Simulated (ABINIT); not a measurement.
# Rb2Te (Fm-3m): a self-consistent loop beyond G0W0, cycle by cycle, part 3 of 3

Aim: iterate the self-energy on Rb2Te (Fm-3m) and follow the gap from cycle to cycle.

ABINIT 10.8.3; LDA and many-body steps on it, plane waves. Known limits of the many-body steps: not at the basis limit; no spin-orbit coupling; coarse k mesh.

So far. Step 11 (QSGW, cycle 3): Against the cycle before, the gap moves by +0.087 eV.

## Step 14: QSGW, cycle 4

This step: QSGW on LDA, plane waves, norm-conserving pseudopotentials.

Input file run.abi:

```
acell 3*1.0 Angstrom
rprim 
  0.000000000000 4.281104429000 4.281104429000
  4.281104429000 0.000000000000 4.281104429000
  4.281104429000 4.281104429000 -0.000000000000
ntypat 2
znucl 37 52
natom 3
typat 1 1 2
xred 
  0.250000000000 0.250000000000 0.250000000000
  0.750000000000 0.750000000000 0.750000000000
  0.000000000000 0.000000000000 0.000000000000
pp_dirpath "pseudos"
pseudos "Rb.upf, Te.upf"
ecut 39
ngkpt 2 2 2
nshiftk 1
shiftk 0 0 0
kptopt 1
chksymbreak 0
istwfk *1
occopt 1
irdwfk 1
optdriver 4
nband 111
gwcalctyp 28
ecutsigx 39
symsigma 0
nkptgw 3
kptgw 
  0.0000000000 0.0000000000 0.0000000000
  0.5000000000 0.0000000000 0.0000000000
  0.5000000000 0.5000000000 0.0000000000
bdgw 
  12 27
  12 27
  12 27
ecuteps 3.2
irdscr 1
ppmodel 1
irdqps 1
rhoqpmix 0.3
indata_prefix "in"
outdata_prefix "out"
tmpdata_prefix "tmp"
```

Command:

```sh
$ OMP_NUM_THREADS=1 mpirun -n 8 abinit run.abi > log
```

Numbers of over 12 decimals in the logs are rounded to 6 here.

The program printed:

```text
.Version 10.8.3 of ABINIT. v10.8.2 released Aug 2026.

 Symmetries : space group Fm -3 m (#225); Bravais cF (face-center cubic)
[... echo of the input left out ...]
== DATASET  1 ==================================================================
-   mpi_nproc: 8, omp_nthreads: 1 (-1 if OMP is not activated)

--- !DatasetInfo
iteration_state: {dtset: 1, }
dimensions: {natom: 3, nkpt: 3, mband: 111, nsppol: 1, nspinor: 1, nspden: 1, mpw: 12339, }
cutoff_energies: {ecut:  39.0, pawecutdg:  -1.0, }
[...]
Convergence of QP corrections
 >>>>> For spin  1 <<<<<
.  kptgw no:  1; Maximum DeltaE = (  34.624  34.624) for band index:  7
.  kptgw no:  2; Maximum DeltaE = (   0.015  -0.000) for band index:  7
.  kptgw no:  3; Maximum DeltaE = (   0.015   0.000) for band index:  7

== END DATASET(S) ==============================================================
================================================================================

 -outvars: echo values of variables after computation  --------
           etotal      0.0000000000E+00
            nband         111
             nkpt           3
          spgroup         225
 [... the other variables as echoed above ...]

 Calculation completed.
```

It took 20 s on 8 MPI ranks of Arm Neoverse V2, shared host; peak memory 5.2 GiB; 2.6 min of CPU time.

This step gave:

| Quantity | Value |
| --- | --- |
| quasiparticle gap on the points computed | 3.432 eV |
| gap of the density functional on the mesh | 1.648 eV |
| k of the valence top | 0.5, 0.5, 0 |
| k of the conduction bottom | 0, 0, 0 |
| least direct quasiparticle gap on the computed points | 3.634 eV |

Against the cycle before, the gap moves by +0.029 eV.

## Step 15: Screening, 2×2×2 mesh, 111 bands, screening to 87.1 eV

This step: RPA screening on LDA, plane waves, norm-conserving pseudopotentials.

Edit run.abi of step 14 so:

```diff
@@ -24,21 +24,13 @@
 irdwfk 1
-optdriver 4
+optdriver 3
 nband 111
+ecuteps 3.2
+inclvkb 2
+awtr 1
+symchi 1
 gwcalctyp 28
-ecutsigx 39
-symsigma 0
-nkptgw 3
-kptgw 
-  0.0000000000 0.0000000000 0.0000000000
-  0.5000000000 0.0000000000 0.0000000000
-  0.5000000000 0.5000000000 0.0000000000
-bdgw 
-  12 27
-  12 27
-  12 27
-ecuteps 3.2
-irdscr 1
-ppmodel 1
-irdqps 1
-rhoqpmix 0.3
+mbpt_sciss 1.775 eV
+nqptdm 1
+qptdm 
+  0 0 0
 indata_prefix "in"
```

The program printed:

```text
.Version 10.8.3 of ABINIT. v10.8.2 released Aug 2026.

 Symmetries : space group Fm -3 m (#225); Bravais cF (face-center cubic)
[... echo of the input left out ...]
== DATASET  1 ==================================================================
-   mpi_nproc: 8, omp_nthreads: 1 (-1 if OMP is not activated)

--- !DatasetInfo
iteration_state: {dtset: 1, }
dimensions: {natom: 3, nkpt: 3, mband: 111, nsppol: 1, nspinor: 1, nspden: 1, mpw: 12339, }
cutoff_energies: {ecut:  39.0, pawecutdg:  -1.0, }
[...]
[... chi0 elements left out ...]
 For q-point:  0.000010 0.000020 0.000030
  dielectric constant =   3.4426
  dielectric constant without local fields =   4.1351

  Average fulfillment of the sum rule on Im[epsilon] for q-point    1 :     54.00  [%]
[... wings left out ...]
== END DATASET(S) ==============================================================
================================================================================

 -outvars: echo values of variables after computation  --------
           etotal      0.0000000000E+00
            nband         111
             nkpt           3
          spgroup         225
 [... the other variables as echoed above ...]

 Calculation completed.
```

Run time: 7.4 s. Hardware: 8 MPI ranks; peak memory 2.5 GiB.

This step gave:

* ε∞ with local fields, on this mesh, along the program's q direction: 3.443
* the same without local fields: 4.135
* plasma frequency: 19.21 eV
* plane waves in the screening matrix: 283

This screening uses the functional's bands under a rigid shift, the mean opening of the cycle before.

## Step 16: Screening, 2×2×2 mesh, 111 bands, screening to 87.1 eV

This step: RPA screening on LDA from quasiparticle energies and orbitals, plane waves, norm-conserving pseudopotentials.

Edit run.abi of step 15 so:

```diff
@@ -30,7 +30,8 @@
 symchi 1
+irdqps 1
 gwcalctyp 28
-mbpt_sciss 1.775 eV
-nqptdm 1
+nqptdm 2
 qptdm 
-  0 0 0
+  0.5000000000 0.0000000000 0.0000000000
+  0.5000000000 0.5000000000 0.0000000000
 indata_prefix "in"
```

Input file mrgscr.stdin:

```
2
merged
q0_SCR
out_SCR
1
```

Command:

```sh
$ OMP_NUM_THREADS=1 mpirun -n 8 abinit run.abi > log; mrgscr < mrgscr.stdin
```

The program printed:

```text
.Version 10.8.3 of ABINIT. v10.8.2 released Aug 2026.

 Symmetries : space group Fm -3 m (#225); Bravais cF (face-center cubic)
[... echo of the input left out ...]
== DATASET  1 ==================================================================
-   mpi_nproc: 8, omp_nthreads: 1 (-1 if OMP is not activated)

--- !DatasetInfo
iteration_state: {dtset: 1, }
dimensions: {natom: 3, nkpt: 3, mband: 111, nsppol: 1, nspinor: 1, nspden: 1, mpw: 12339, }
cutoff_energies: {ecut:  39.0, pawecutdg:  -1.0, }
[...]
q-point number  2        q = ( 0.500000, 0.500000, 0.000000) [r.l.u.]
--------------------------------------------------------------------------------
[... chi0 elements left out ...]
  Average fulfillment of the sum rule on Im[epsilon] for q-point    3 :     59.42  [%]

== END DATASET(S) ==============================================================
================================================================================

 -outvars: echo values of variables after computation  --------
           etotal      0.0000000000E+00
            nband         111
             nkpt           3
          spgroup         225
 [... the other variables as echoed above ...]

 Calculation completed.
```

Wall time 5.3 s (8 MPI ranks); peak memory 1.5 GiB; 42 s of CPU time.

Numbers from this step:

```yaml
plasma_frequency: 19.21 eV
plane_waves_in_the_screening_matrix: 283
```

This screening reads the quasiparticle levels of the cycle before.

## Step 17: QSGW, cycle 5

This step: QSGW on LDA, plane waves, norm-conserving pseudopotentials.

Edit run.abi of step 16 so:

```diff
@@ -24,14 +24,21 @@
 irdwfk 1
-optdriver 3
+optdriver 4
 nband 111
-ecuteps 3.2
-inclvkb 2
-awtr 1
-symchi 1
-irdqps 1
 gwcalctyp 28
-nqptdm 2
-qptdm 
+ecutsigx 39
+symsigma 0
+nkptgw 3
+kptgw 
+  0.0000000000 0.0000000000 0.0000000000
   0.5000000000 0.0000000000 0.0000000000
   0.5000000000 0.5000000000 0.0000000000
+bdgw 
+  12 27
+  12 27
+  12 27
+ecuteps 3.2
+irdscr 1
+ppmodel 1
+irdqps 1
+rhoqpmix 0.3
 indata_prefix "in"
```

Command:

```sh
$ OMP_NUM_THREADS=1 mpirun -n 8 abinit run.abi > log
```

The program printed:

```text
.Version 10.8.3 of ABINIT. v10.8.2 released Aug 2026.

 Symmetries : space group Fm -3 m (#225); Bravais cF (face-center cubic)
[... echo of the input left out ...]
== DATASET  1 ==================================================================
-   mpi_nproc: 8, omp_nthreads: 1 (-1 if OMP is not activated)

--- !DatasetInfo
iteration_state: {dtset: 1, }
dimensions: {natom: 3, nkpt: 3, mband: 111, nsppol: 1, nspinor: 1, nspden: 1, mpw: 12339, }
cutoff_energies: {ecut:  39.0, pawecutdg:  -1.0, }
[...]
Convergence of QP corrections
 >>>>> For spin  1 <<<<<
.  kptgw no:  1; Maximum DeltaE = (   0.000   0.000) for band index:  7
.  kptgw no:  2; Maximum DeltaE = (   0.004   0.000) for band index:  7
.  kptgw no:  3; Maximum DeltaE = (   0.005  -0.000) for band index:  7

== END DATASET(S) ==============================================================
================================================================================

 -outvars: echo values of variables after computation  --------
           etotal      0.0000000000E+00
            nband         111
             nkpt           3
          spgroup         225
 [... the other variables as echoed above ...]

 Calculation completed.
```

It took 20 s on 8 MPI ranks; peak memory 5.2 GiB.

This step gave:

| Quantity | Value |
| --- | --- |
| quasiparticle gap on the points computed | 3.44 eV |
| gap of the density functional on the mesh | 1.648 eV |
| k of the valence top | 0.5, 0.5, 0 |
| k of the conduction bottom | 0, 0, 0 |
| least direct quasiparticle gap on the computed points | 3.641 eV |

Against the cycle before, the gap moves by +0.008 eV.

## Step 18: Side by side

Times are wall times on 8 MPI ranks of Arm Neoverse V2, shared host, good to a factor of about two. A run's time includes the screening step that it read.

```csv
run,mesh,bands,screening cutoff (eV),DFT gap (eV),gap on the mesh (eV),direct (eV),ε∞ used,time
G0W0,2×2×2,111,87.1,1.648,2.826,3.036,4.56,16 s
"QSGW, cycle 1",2×2×2,111,87.1,1.648,3.098,3.305,4.56,29 s
"QSGW, cycle 2",2×2×2,111,87.1,1.648,3.316,3.521,3.58,33 s
"QSGW, cycle 3",2×2×2,111,87.1,1.648,3.403,3.605,3.49,33 s
"QSGW, cycle 4",2×2×2,111,87.1,1.648,3.432,3.634,3.45,33 s
"QSGW, cycle 5",2×2×2,111,87.1,1.648,3.440,3.641,3.44,33 s
```

## Step 19: Outcome

```
G0W0          : 2.826 eV
QSGW, cycle 1 : 3.098 eV
QSGW, cycle 2 : 3.316 eV
QSGW, cycle 3 : 3.403 eV
QSGW, cycle 4 : 3.432 eV
QSGW, cycle 5 : 3.440 eV
known limits  : not at the basis limit; no spin-orbit coupling; coarse k mesh
```

**Reading.** Only the bands that the input lists are updated; the others, empty or deep, keep the functional's energies or take a rigid shift. QSGW ends at 3.44 eV, +0.61 eV from G0W0, after 5 cycles that took 2.5 min beside the first screening; the last moved the gap by 0.008 eV. Bands and cutoff are finite, so the gap is not at the basis limit. The miss can reach some tenths of an eV and take either sign; the mesh is an error of its own. In the G0W0 runs levels were corrected at 2 k points alone, so a gap called «on the mesh» is the least over those, and an edge elsewhere would be missed. The 2×2×2 mesh is coarse for this cell, which bears on the long-range parts of exchange and screening. In the updated screening the q = 0 part is built from Kohn-Sham bands under a rigid shift, the other q from the quasiparticle levels. The many-body steps are scalar-relativistic: spin-orbit coupling is not in them.

[Paths, hosts, dates, memory and timing lines, banners, echoed tables and standing remarks are left out of the program output.]

[Logs are printed without paths, hosts, clocks, repeated set-up lines and the standing remarks that a program may print on its own settings, such as how far it seeks lower states.]

[Runs of the session that timed out or met a known fault of the program may be left out.]

[Hosts, paths, dates, database ids (printed as entryN), source tags and the programs' standing remarks are cut or masked in the printed files.]

[G0W0 gaps are taken among the corrected bands and points alone; a level outside them can change the order at an edge.]

[Where the unnamed code stands beside ABINIT at settings called matched, ABINIT's density can come from a denser mesh and the files from another edition; pairs whose starting gaps differed by over 0.03 eV were left out, so agreement reads better than it is.]
